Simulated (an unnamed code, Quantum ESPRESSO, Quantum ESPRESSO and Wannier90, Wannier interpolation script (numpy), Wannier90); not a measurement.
**LiAg: spin Hall conductivity from Wannier functions**

How well does LiAg turn a charge current into a spin current?

Main program and level: Quantum ESPRESSO and Wannier90; PBE, plane waves, spinors with spin–orbit coupling; Wannier interpolation.

This is a report of a sequence of runs, with most program output left out.

**1. Starting point**

It takes space group Pm-3m (No. 221, cubic). Conventional cell: a = 3.168 Å, b = 3.168 Å, c = 3.168 Å, α = 90.00°, β = 90.00°, γ = 90.00°. Nearest to Li lie 8 Ag at 2.74 Å. Nearest to Ag lie 8 Li at 2.74 Å. Farther neighbours are not listed.

Coordinates:

```cif
data_structure
_symmetry_space_group_name_H-M 'Pm-3m'
_symmetry_Int_Tables_number 221
_cell_length_a 3.1680
_cell_length_b 3.1680
_cell_length_c 3.1680
_cell_angle_alpha 90.000
_cell_angle_beta 90.000
_cell_angle_gamma 90.000
_cell_volume 31.79
loop_
_atom_site_label
_atom_site_type_symbol
_atom_site_symmetry_multiplicity
_atom_site_Wyckoff_symbol
_atom_site_fract_x
_atom_site_fract_y
_atom_site_fract_z
_atom_site_occupancy
Li1 Li 1 a 0.00000 0.00000 0.00000 1
Ag1 Ag 1 b 0.50000 0.50000 0.50000 1
```

The cell is taken from the Crystallography Open Database. 

**2. Self-consistent run**

Without spin–orbit coupling the spin Hall conductivity of a non-magnetic crystal vanishes, so the run uses two-component states. It also sets the energy scale for the windows of the Wannier step.

Contents of scf.in:

```
&control
  calculation = 'scf', prefix = 'w', outdir = './tmp', pseudo_dir = './pseudo'
/
&system
  ibrav = 0, nat = 2, ntyp = 2
  ecutwfc = 70
  occupations = 'smearing', smearing = 'mp', degauss = 0.009996
  nbnd = 39
  noncolin = .true., lspinorb = .true.
/
&electrons
  conv_thr = 1e-09, mixing_beta = 0.4, mixing_mode = 'local-TF', electron_maxstep = 100
/
CELL_PARAMETERS angstrom
 3.16800000 0.00000000 0.00000000
 0.00000000 3.16800000 0.00000000
 0.00000000 0.00000000 3.16800000
ATOMIC_SPECIES
 Li 1.0 Li.upf
 Ag 1.0 Ag.upf
ATOMIC_POSITIONS crystal
 Li 0.00000000 0.00000000 0.00000000
 Ag 0.50000000 0.50000000 0.50000000
K_POINTS automatic
 7 7 7 0 0 0
```

On the command line:

```bash
OMP_NUM_THREADS=1 mpirun -n 2 pw.x -nk 2 -in scf.in > scf.out
```

Wall time 31 s (2 MPI ranks of Arm Neoverse N1, shared host); 62 s of CPU time.

Numbers from this step:

```
Fermi energy : 10.36 eV
```

The run, held to time reversal, converged; its Fermi energy lies at 10.36 eV on this program's zero.

**3. States along a path**

A path that lies mostly off the mesh serves as the test of the interpolation.

Contents of bands.in:

```
&control
  calculation = 'bands', prefix = 'w', outdir = './tmp', pseudo_dir = './pseudo', verbosity = 'low'
/
&system
  ibrav = 0, nat = 2, ntyp = 2
  ecutwfc = 70
  occupations = 'smearing', smearing = 'mp', degauss = 0.009996
  nbnd = 39
  noncolin = .true., lspinorb = .true.
/
&electrons
  conv_thr = 1e-09, mixing_beta = 0.4, mixing_mode = 'local-TF', electron_maxstep = 100, diago_full_acc = .true.
/
CELL_PARAMETERS angstrom
 3.16800000 0.00000000 0.00000000
 0.00000000 3.16800000 0.00000000
 0.00000000 0.00000000 3.16800000
ATOMIC_SPECIES
 Li 1.0 Li.upf
 Ag 1.0 Ag.upf
ATOMIC_POSITIONS crystal
 Li 0.00000000 0.00000000 0.00000000
 Ag 0.50000000 0.50000000 0.50000000
K_POINTS crystal_b
6
 0.00000000 0.00000000 0.00000000 10
 0.00000000 0.50000000 0.00000000 10
 0.50000000 0.50000000 0.00000000 10
 0.00000000 0.00000000 0.00000000 10
 0.50000000 0.50000000 0.50000000 10
 0.00000000 0.50000000 0.00000000 10
```

On the command line:

```bash
OMP_NUM_THREADS=1 mpirun -n 2 pw.x -nk 2 -in bands.in > bands.out
```

Wall time 47 s (2 MPI ranks); 94 s of CPU time.

**4. Non-self-consistent run**

This interface needs every point of a uniform mesh, without symmetry, and many empty states for the outer window.

Contents of nscf.in:

```
&control
  calculation = 'nscf', prefix = 'w', outdir = './tmp', pseudo_dir = './pseudo', verbosity = 'low'
/
&system
  ibrav = 0, nat = 2, ntyp = 2
  ecutwfc = 70
  occupations = 'smearing', smearing = 'mp', degauss = 0.009996
  nbnd = 64
  noncolin = .true., lspinorb = .true.
  nosym = .true., noinv = .true.
/
&electrons
  conv_thr = 1e-09, mixing_beta = 0.4, mixing_mode = 'local-TF', electron_maxstep = 100, diago_full_acc = .true.
/
CELL_PARAMETERS angstrom
 3.16800000 0.00000000 0.00000000
 0.00000000 3.16800000 0.00000000
 0.00000000 0.00000000 3.16800000
ATOMIC_SPECIES
 Li 1.0 Li.upf
 Ag 1.0 Ag.upf
ATOMIC_POSITIONS crystal
 Li 0.00000000 0.00000000 0.00000000
 Ag 0.50000000 0.50000000 0.50000000
K_POINTS crystal
64
 0.0000000000 0.0000000000 0.0000000000 0.01562500
 0.0000000000 0.0000000000 0.2500000000 0.01562500
 0.0000000000 0.0000000000 0.5000000000 0.01562500
 ... (the rest of the uniform mesh)
```

On the command line:

```bash
OMP_NUM_THREADS=1 mpirun -n 2 pw.x -nk 2 -in nscf.in > nscf.out
```

Elapsed: 2 min, on 2 MPI ranks.

**5. The interface to Wannier90**

Overlaps between neighbouring points give spreads and the position operator; the spin matrices serve the spin current.

Contents of pw2wan.in:

```
&inputpp
  outdir = './tmp', prefix = 'w', seedname = 'w'
  write_mmn = .true., write_amn = .true., write_spn = .true., spn_formatted = .true.
/
```

On the command line:

```bash
OMP_NUM_THREADS=1 mpirun -n 2 pw2wannier90.x -in pw2wan.in > pw2wannier90.out
```

It took 38 s on 2 MPI ranks.

**6. Wannier90**

The subspace is chosen for smoothness across the zone with the frozen states kept; with no localisation steps the functions are the projections of the trial orbitals on that subspace.

Contents of w.win:

```
num_wann = 26
num_bands = 54
exclude_bands = 1-10
dis_win_max = 43.42
dis_froz_max = 13.36
dis_num_iter = 40
dis_conv_tol = 1e-7
dis_mix_ratio = 0.8
num_iter = 0
conv_tol = 1e-6
conv_window = 4
num_print_cycles = 50
guiding_centres = true
spinors = true
spn_formatted = true
write_u_matrices = true
begin projections
f=0.000000,0.000000,0.000000:s;p
f=0.500000,0.500000,0.500000:s;p;d
end projections
begin unit_cell_cart
ang
 3.16800000 0.00000000 0.00000000
 0.00000000 3.16800000 0.00000000
 0.00000000 0.00000000 3.16800000
end unit_cell_cart
begin atoms_frac
Li 0.00000000 0.00000000 0.00000000
Ag 0.50000000 0.50000000 0.50000000
end atoms_frac
mp_grid = 4 4 4
begin kpoints
 0.0000000000 0.0000000000 0.0000000000
 0.0000000000 0.0000000000 0.2500000000
 0.0000000000 0.0000000000 0.5000000000
 ... (the rest of the uniform mesh)
end kpoints
```

On the command line:

```bash
OMP_NUM_THREADS=1 mpirun -n 2 wannier90.x w > wannier90.out
```

Wannier90's subspace iteration was stopped at its cap, which is common practice; the check of the interpolation is the first test of the model.

Numbers from this step:

```yaml
gauge_invariant_spread: 20.04 Å²
diagonal_spread: 4.27e-5 Å²
off_diagonal_spread: 13.63 Å²
total_spread: 33.67 Å²
```

**7. Check of the interpolation**

Before any sum the model is held against the path.

Contents of w.win:

```
(the same file with)
geninterp = true
```

On the command line:

```bash
OMP_NUM_THREADS=1 postw90.x w > geninterp.out
```

Wannier model against the run's bands. The electronic bands at the labelled points (eV, zero at the Fermi level; # counts the bands kept):

```
  point     #7     #8    #11    #12    #13    #14    #15    #16
      Γ  -4.10  -4.10  -3.79  -3.79   6.54   6.54   6.83   6.83
halfway  -4.29  -4.29  -3.90  -3.90   2.89   2.89   8.79   8.79
      X  -4.45  -4.45  -1.75  -1.75  -1.46  -1.46  12.54  12.54
halfway  -4.46  -4.46  -1.40  -1.40  -0.68  -0.68   7.14   7.14
      M  -4.32  -4.32  -0.09  -0.09   0.11   0.11   2.28   2.28
halfway  -4.35  -4.35  -3.97  -3.97   2.79   2.79   6.02   6.02
      Γ  -4.10  -4.10  -3.79  -3.79   6.54   6.54   6.83   6.83
halfway  -4.47  -4.47  -3.19  -3.19   4.35   4.35   4.47   4.47
      R  -3.51  -3.51   3.91   3.91   4.40   4.40   4.40   4.40
halfway  -4.44  -4.44  -0.69  -0.69   0.40   0.40   7.96   7.96
      X  -4.45  -4.45  -1.75  -1.75  -1.46  -1.46  12.54  12.54
```

The same for DFT:

```
point     #7     #8    #11    #12    #13    #14    #15    #16
    Γ  -4.10  -4.10  -3.79  -3.79   6.54   6.54   6.83   6.83
    X  -4.45  -4.45  -1.75  -1.75  -1.46  -1.46  11.26  11.26
    M  -4.32  -4.32  -0.09  -0.09   0.11   0.11   2.28   2.28
    Γ  -4.10  -4.10  -3.79  -3.79   6.54   6.54   6.83   6.83
    R  -3.51  -3.51   3.91   3.91   4.40   4.40   4.40   4.40
    X  -4.45  -4.45  -1.75  -1.75  -1.46  -1.46  11.26  11.26
```

Read from the output:

| Item | Value |
| --- | --- |
| miss along the path near the Fermi energy, r.m.s. | 0.08 eV |
| miss along the path near the Fermi energy, largest | 0.3014 eV |

**8. Berry-phase sums**

Now the model is summed over the zone. Several meshes show the convergence; the finer ones use the symmetry of the state to skip equivalent points.

A script takes Wannier90's subspace and gauge as they are, with no iterations of its own, and reads the exact spin matrices. Pairs of states closer than 0.02 eV are damped in the spin and orbital sums (the key broadening serves the optics alone). Meshes are rounded to multiples of the Wannier mesh, and the results are averaged over the point group, which imposes its zeros and equalities. The key l_leaves_out drops the listed p shells from the orbital operator. 

Contents of berry.in:

```
seed = w
model = wannier90
reduce_mesh = true
fermi_energy = 10.35523
temperature = 100
threads = 2
electrons = 12
meshes = 32 32 32  68 68 68  100 100 100
outer_window = 3.96 43.42
frozen_window = 3.96 13.36
l_leaves_out = 2 4  # p shells of the metals
broadening = 0.05
```

On the command line:

```bash
python berry.py berry.in
```

The model misses the run's bands near the Fermi energy by more than 50 meV r.m.s. or 400 meV, so its sums are not taken as properties.

Numbers from this step:

| Property | Result |
| --- | --- |
| least singular value of the projections | 0.3031 |
| miss along the path near the Fermi energy, r.m.s. | 0.08 eV |
| miss along the path near the Fermi energy, largest | 0.3014 eV |

**9. Spin Hall conductivity by postw90**

postw90 gives one component by its own formula, as a check of size and sign.

Contents of w.win:

```
(the same file with)
berry = true
berry_task = shc
shc_method = qiao
berry_kmesh = 20 20 20
shc_alpha = 1
shc_beta = 2
shc_gamma = 3
kubo_adpt_smr = false
kubo_smr_fixed_en_width = 0.02
fermi_energy_min = 9.3552
fermi_energy_max = 11.3552
fermi_energy_step = 0.1
```

On the command line:

```bash
OMP_NUM_THREADS=1 mpirun -n 2 postw90.x w > shc.out
```

T = 0 K, mesh [20, 20, 20]. Table of spin Hall conductivity, z:xy by shift of the Fermi energy, zero at the Fermi energy typed for the model:

```
shift of the Fermi energy (eV)  spin Hall conductivity, z:xy ((hbar/e) S/cm)
                        -1.000                                            58
                        -0.900                                          72.2
                        -0.800                                          74.1
                        -0.700                                          80.3
                        -0.600                                          93.1
                        -0.500                                           122
                        -0.400                                           128
                        -0.300                                           145
                        -0.200                                           202
                        -0.100                                           327
                         0.000                                           307
                         0.100                                           241
                         0.200                                           231
                         0.300                                           102
                         0.400                                           207
                         0.500                                           187
                         0.600                                           188
                         0.700                                          83.4
                         0.800                                           155
                         0.900                                           149
                         1.000                                           149
```

The scan is centred on the Fermi energy typed for the model. At zero temperature and on this coarse mesh it is a rough check.

**10. Results**

```json
{
  "Hall conductivities": "none obtained"
}
```

In words: No Hall value is taken from this chain: the model missed its limits, as told above.

[Logs and program files are shortened in this print: banners, set-up blocks, solver, clock and traceback lines can be left out without a mark of their own.]

[Logs are printed without paths, hosts, clocks, repeated set-up lines and the standing remarks that a program may print on its own settings, such as how far it seeks lower states.]

[Hosts, paths, dates, database ids (printed as entryN), source tags and the programs' standing remarks are cut or masked in the printed files.]

[Where a cell is said to come from a database of computed structures, the database is the Materials Project.]

[Lattice constants of own cells that a recipe calls measured were typed without a cited source.]

[This study's Quantum ESPRESSO runs used version 7.5.]
